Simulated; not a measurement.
# The substitutional impurity Ge_Si in SiC (F-43m) at charge 0, part 2 of 2

One charge state (0) of a substitutional impurity in SiC (F-43m), run in a cell of 54 host atoms with 1 Si taken out and 1 Ge put in.

Plane-wave PAW DFT, PBE; relaxation and single points of a defect supercell.

So far: Starting point; Relaxing the atoms, PBE.

## 3. Single point

Level of this step: plane-wave PAW DFT, PBE; single point of a neutral defect supercell on the structure relaxed with PBE; PAW set soft_1.

Defect states can disperse in a cell of this size, so the energy is taken again at a 2×2×2 shifted mesh, on the relaxed structure. This run also reports how far each state near the gap is spread.

The sampling is now a 2×2×2 shifted mesh.

The input, q0.point/input.yaml:

```yaml
crystal:
  checkpoint: "../q0.relax_smeared.run"
  host: checkpoint
basis:
  ecutwfc: 420
  xc_grid: 2
hamiltonian:
  xc: pbe
  pseudopotentials: { kind: paw, paw: { folder: soft_1 } }
kpoints:
  mp_grid: { grid: [2, 2, 2], shift: [0.5, 0.5, 0.5] }
scf:
  occupations: { method: fermi_dirac, width: 0.01 }
  max_iter: 60
output:
  forces: true
  eigenvalues: true
  charged_corrections:
    epsilon: 7.06
    static_epsilon: 10.43
    defect_position: [0.333333, 0.666667, 0.666667]
  eigenstates: { localisation: true }
  populations: true
  band_densities: [{ bands: [v1, v1] }, { bands: [c1, c1] }]
  write_density: true
  write_potential: true
  volumetric_format: npy
checkpoint:
  read: "../q0.relax_smeared.run"
  write: "../q0.point.run"
  compress: false
  write_wavefunctions: false
  write_every: 100000
```

Launch:

```console
> dft run input.yaml --threads 4 --pin off --max-ram 7536MiB --backend cpu --events-out ev --progress --plain --runs-dir out
```

Numbers of over 12 decimals in the logs are rounded to 6 here.

Log:

```text
[...]
Warning: the structure is left as typed, atoms and lattice, because the structure lies near a more symmetric one, of 24 operations (crystal.symmetry.tolerance = 1.0e-5, fractional), and moving it onto that would take the farthest atom 1.08 tolerances from [...]
crystal.checkpoint: the structure is that of <dir>, a `relax` run, at its step 6: its result, under pbe at a charge of 0 e; 54 atoms read, 0 with a starting moment; crystal.structure_sha256 for this input is
[...]
Crystal: 54 atoms, lattice volume = 566.950 Å³
Basis set: ecut = 420 eV, 11017 PW (Γ), exchange–correlation on 128×128×128 points (8 copies of the dense FFT grid, shifted against one another)
Bands: 167, of which v1, the nominal top of the filled ones, is band 113 counted from 1 (112 counted from 0)
Symmetry: 1 space group operations
[...]
k-points: 4 of 8 (time reversal used)
[...]
SCF iter   7: F=-27611.190754 eV  HF=-27611.190754 eV  |F-HF|=9.75e-9  |Δ(HF+E_count)|=   1.44e-6  Δρ=3.81e-6  dr2=5.88e-8  ethr=4.42e-11  ⟨swp⟩=13.8  Hψ=5118  notcnv=0
SCF 1 converged in 7 iterations: F = -27611.190754 eV  dr2 = 5.88e-8
[...]
SCF converged after 7 iterations
Free energy (F): -27611.190754 eV
[...]
Internal energy: -27611.190754 eV  (E = F + TS)
E sigma→0 (E₀):  -27611.190754 eV
Fermi energy:    10.316266 eV
[...]
--- Forces (eV/Å), atoms counted from 1 ---
  atom   1  Si    -0.01110458    -0.00426465    -0.00413634
  atom   2  C      0.00514512     0.00284741     0.00313491
  [... 15 atoms left out ...]
  atom  18  C     -0.01769601     0.01701090     0.01726903
  [... 10 atoms left out ...]
  atom  29  Si     0.00327392    -0.03047231     0.00336397
  atom  30  C      0.01715075    -0.01833376     0.01712559
  [... 2 atoms left out ...]
  atom  33  Si     0.00358854     0.00324025    -0.03046437
  atom  34  C      0.01619710     0.01660441    -0.01755451
  atom  35  Ge    -0.00195770    -0.00188711    -0.00293170
  atom  36  C     -0.00694219    -0.00685864    -0.00665689
  [... 10 atoms left out ...]
  atom  47  Si    -0.00043161    -0.00796671     0.02148495
  [... 3 atoms left out ...]
  atom  51  Si    -0.00019248     0.02121646    -0.00781092
  [... 1 atom left out ...]
  atom  53  Si    -0.03128730    -0.00892615    -0.00903956
  [... 1 atom left out ...]
  max |Σ_I F_I| component: 3.75e-6 eV/Å
--- Band table (eV) ---
[...]
[... further k-points left out ...]
--- Löwdin populations: 54 sites ---
  site symbol       q [e]
     0     Si      3.0075
     1      C      4.9180
  [... 15 atoms left out ...]
    17      C      4.8813
  [... 10 atoms left out ...]
    28     Si      3.0017
    29      C      4.8813
  [... 2 atoms left out ...]
    32     Si      3.0017
    33      C      4.8812
    34     Ge     13.2039
    35      C      4.8811
  [... 10 atoms left out ...]
    46     Si      3.0017
  [... 3 atoms left out ...]
    50     Si      3.0017
  [... 1 atom left out ...]
    52     Si      3.0016
  [... 1 atom left out ...]
  spilling = 0.008892 (of n_electrons = 226.000000)
--- Band densities, each state counted as filled ---
  window                                       electrons  max residual (eV)  cut levels
  bands: [v1, v1]                               2.000000             3.0e-9           1
  bands: [c1, c1]                               2.000000             4.8e-4           0
```

Wall time 27 s (4 threads of Arm Neoverse V2, shared host); peak memory 2 GiB.

Under PBE at a 2×2×2 shifted mesh the largest force component on this structure is 0.03 eV/Å.

States next to the filling edge at the first k-point, on the run's own zero (eigenstates.tsv). The participation number counts the atoms that a state is spread over, of 54; bands count from 0.

```csv
spin,band,energy (eV),occupation,participation,largest share on,share
both,107,8.632,2.00,36.8,C16,0.05
both,108,8.713,2.00,41.7,C36,0.04
both,109,8.835,2.00,41.0,C34,0.05
both,110,8.835,2.00,41.0,C18,0.04
both,111,9.347,2.00,40.0,C34,0.04
both,112,9.347,2.00,40.0,C18,0.04
both,113,11.876,0.00,50.1,Si9,0.03
both,114,11.893,0.00,50.1,Si27,0.03
both,115,11.893,0.00,50.1,Si11,0.03
both,116,12.575,0.00,51.8,Ge35,0.03
both,117,12.618,0.00,51.5,Si53,0.03
```

Under PBE at the first k-point of a 2×2×2 shifted mesh, the highest filled state is spread over 40 of 54 atoms, and the lowest empty one, 2.53 eV above it, is spread over 50 of 54 atoms.

Valence electrons by atom (Löwdin), nearest atoms first, with the excess over far atoms of the same element, which can also hold differences between inequivalent host sites (the log counts sites from 0):

| atom | distance from the centre (Å) | electrons | excess |
| --- | --- | --- | --- |
| Ge35 | 0.00 | 13.204 | - |
| C30 | 1.96 | 4.881 | -0.039 |
| C34 | 1.96 | 4.881 | -0.039 |
| C36 | 1.97 | 4.881 | -0.040 |
| C18 | 1.97 | 4.881 | -0.039 |
| Si47 | 3.10 | 3.002 | -0.004 |
| Si51 | 3.10 | 3.002 | -0.004 |
| Si29 | 3.11 | 3.002 | -0.004 |

Smooth density of the highest filled band in the ac plane at fractional y = 0.667, through the centre, with atoms of Si and Ge within 0.45 Å of it.

Values in units of 1e-2 Å⁻³, 13 rows by 16 columns, each cell a mean:
```
0.3 0.2 0.1 0.1 0.1 0.2 0.3 0.1 0.1 0.1 0.1 0.2 0.1 0.1 0.1 0.1
0.9 0.9 0.3 0.0 0.0 0.5 1.1 0.6 0.1 0.0 0.3 0.9 0.6 0.2 0.0 0.2
0.5 1.3 1.2 0.4 0.1 0.1 0.8 1.5 0.8 0.2 0.1 0.6 1.4 0.9 0.2 0.1
0.1 0.3 1.1 0.9 0.3 0.2 0.1 0.6 1.1 0.6 0.1 0.1 0.4 1.1 0.8 0.2
0.1 0.1 0.2 0.3 0.2 0.6 0.2 0.1 0.2 0.2 0.1 0.1 0.1 0.2 0.3 0.1
0.6 0.5 0.1 0.0 0.1 0.4 0.7 0.3 0.0 0.0 0.3 0.7 0.4 0.1 0.0 0.1
0.5 1.2 0.7 0.2 0.1 0.4 1.2 1.1 0.3 0.1 0.2 0.8 1.2 0.5 0.1 0.1
0.1 0.4 1.2 0.8 0.2 0.1 0.4 1.2 1.2 0.4 0.1 0.1 0.8 1.2 0.6 0.1
0.1 0.1 0.3 0.5 0.3 0.1 0.1 0.3 0.7 0.5 0.1 0.1 0.1 0.4 0.5 0.2
0.4 0.3 0.1 0.0 0.1 0.4 0.4 0.1 0.1 0.1 0.2 0.6 0.2 0.0 0.0 0.1
0.7 1.1 0.5 0.1 0.1 0.4 1.2 0.8 0.2 0.0 0.3 1.1 1.0 0.3 0.0 0.1
0.2 0.9 1.3 0.6 0.1 0.1 0.5 1.3 0.9 0.2 0.1 0.4 1.1 1.2 0.5 0.1
0.1 0.1 0.6 0.7 0.3 0.1 0.1 0.4 0.8 0.5 0.1 0.0 0.2 0.9 0.8 0.2
```
Columns run along a (9.3 Å), rows up along c (9.3 Å). Atoms in or near the plane, at fractional coordinates: Si at (0.00, 0.00), Si at (0.00, 0.33), Si at (0.00, 0.67), Si at (0.33, 0.00), Si at (0.33, 0.33), Ge at (0.33, 0.67), Si at (0.67, 0.00), Si at (0.67, 0.33), Si at (0.67, 0.67).

Smooth density of the lowest empty band in the ac plane at fractional y = 0.667, through the centre, with atoms of Si and Ge within 0.45 Å of it.

Values in units of 1e-3 Å⁻³, 13 rows by 16 columns, each cell a mean:
```
1.8 5.1 6.3 6.5 7.4 3.7 2.3 4.3 5.3 6.8 5.1 2.3 4.8 4.8 5.0 4.5
2.2 2.8 5.0 5.6 5.5 3.9 1.9 2.9 4.7 5.8 5.1 2.8 3.4 4.7 4.9 4.2
2.4 2.6 2.8 2.8 3.2 2.5 2.9 2.9 2.6 4.2 3.8 2.4 2.7 3.0 4.1 4.2
1.4 1.9 2.3 1.8 2.1 2.7 2.0 2.8 2.2 2.1 2.0 1.7 3.0 2.5 2.1 2.3
1.6 4.9 5.9 6.1 5.2 4.8 2.2 2.7 4.0 6.1 3.8 2.8 7.1 6.5 6.7 5.3
2.9 3.5 7.5 8.6 8.1 4.4 1.5 2.9 5.1 6.8 6.2 2.4 5.6 7.8 7.7 7.1
2.7 1.9 3.9 6.9 7.8 4.3 2.0 2.7 4.4 6.5 5.3 2.5 2.4 4.4 5.7 5.0
1.7 1.7 1.9 2.4 4.8 3.4 1.7 2.5 2.5 4.0 4.3 1.7 1.9 2.3 2.4 3.2
1.2 2.4 3.3 4.2 3.9 1.5 2.0 2.9 2.8 2.9 1.8 1.7 4.0 4.4 4.6 3.1
2.6 3.1 5.4 6.9 8.3 4.5 2.3 4.4 4.6 5.1 4.3 2.3 6.3 7.5 7.5 7.2
3.4 2.2 4.3 7.1 7.9 5.0 2.0 3.1 4.5 5.1 4.2 2.3 3.3 6.2 7.7 6.5
2.8 1.9 2.4 4.0 7.6 5.6 2.7 2.7 3.1 4.3 4.3 3.0 2.9 3.1 5.1 6.3
1.2 2.3 3.0 3.0 2.8 2.0 1.7 2.5 3.1 3.1 1.9 2.1 3.3 2.8 2.4 2.1
```
Columns run along a (9.3 Å), rows up along c (9.3 Å). Atoms in or near the plane, at fractional coordinates: Si at (0.00, 0.00), Si at (0.00, 0.33), Si at (0.00, 0.67), Si at (0.33, 0.00), Si at (0.33, 0.33), Ge at (0.33, 0.67), Si at (0.67, 0.00), Si at (0.67, 0.33), Si at (0.67, 0.67).

Valence density in the ac plane at fractional y = 0.667, through the centre, with atoms of Si and Ge within 0.45 Å of it. It is the smooth field of the valence electrons, not physical close to the nuclei.

Values in e/Å³, 13 rows by 16 columns, each cell a mean:
```
 0  0  0  0  0  0  0  0  0  0  0  0  0  0  0  0
 1  1  0  0  0  0  1  0  0  0  0  1  1  0  0  0
 1  1  1  0  0  0  1  1  1  0  0  1  1  1  0  0
 0  1  1  1  4  9  1  1  1  0  0  1  1  1  1  0
 0  0  0  0  3 21  6  0  0  0  0  0  0  0  0  0
 0  0  0  0  0  1  1  0  0  0  0  1  0  0  0  0
 1  1  1  0  0  0  1  1  0  0  0  1  1  0  0  0
 1  1  1  1  0  0  1  1  1  0  0  1  1  1  1  0
 0  0  0  0  0  0  0  0  0  0  0  0  0  0  0  0
 0  0  0  0  0  0  0  0  0  0  0  0  0  0  0  0
 1  1  0  0  0  0  1  1  0  0  0  1  1  0  0  0
 1  1  1  1  0  0  1  1  1  0  0  1  1  1  0  0
 0  1  1  1  0  0  0  1  1  0  0  0  1  1  1  0
```
Columns run along a (9.3 Å), rows up along c (9.3 Å). Atoms in or near the plane, at fractional coordinates: Si at (0.00, 0.00), Si at (0.00, 0.33), Si at (0.00, 0.67), Si at (0.33, 0.00), Si at (0.33, 0.33), Ge at (0.33, 0.67), Si at (0.67, 0.00), Si at (0.67, 0.33), Si at (0.67, 0.67).

## 4. What came out

| Quantity | Value |
| --- | --- |
| charge | 0 |
| total moment | none, the run has no spin polarisation |
| energy gained in the first finished relaxation of this state as set up | 2.01 eV, from the randomly displaced start |
| largest displacement from the ideal sites | 0.07 Å |
| neighbours of Ge35 | C 1.96, C 1.96, C 1.96, C 1.96, Si 3.11, Si 3.11, Si 3.11, Si 3.11, Si 3.11, Si 3.11, Si 3.11, Si 3.11, Si 3.11, Si 3.11 Å |
| move of Ge35 off its site | 0.00 Å |
| highest filled state at the first k-point | spread over 40 of 54 atoms |
| lowest empty state at the first k-point | 2.53 eV above it, spread over 50 of 54 atoms |

At charge 0 the cell relaxes by 2.01 eV from its start (a figure that depends in part on that start) in its first finished relaxation; after the last one (PBE) atoms stand up to 0.07 Å from the ideal sites; at the first k-point the highest filled state is spread over 40 of 54 atoms and the lowest empty one lies 2.53 eV above it. place-levels (PBE) holds charge 0 at 0 μB, and puts (0/−1) at 1.50 eV (with band filling) above the valence top, with a gap of 1.37 eV. The energy fell by 2.011 eV from the randomly displaced start; against the sites as typed, C36 ends farthest off, by 0.07 Å, once the mean shift is taken out. Limits: PBE makes the gap too small and tends to spread out bound carriers.

[Logs are printed without paths, hosts, clocks, repeated set-up lines and the standing remarks that a program may print on its own settings, such as how far it seeks lower states.]

[Hosts, paths, dates, database ids (printed as entryN), source tags and the programs' standing remarks are cut or masked in the printed files.]

[A defect's name tells the site on which it was built; relaxed atoms can leave that site.]

[For some hosts the program warned that the k-mesh of the response run may be too coarse for force constants and the static dielectric constant; such warnings are not shown here.]
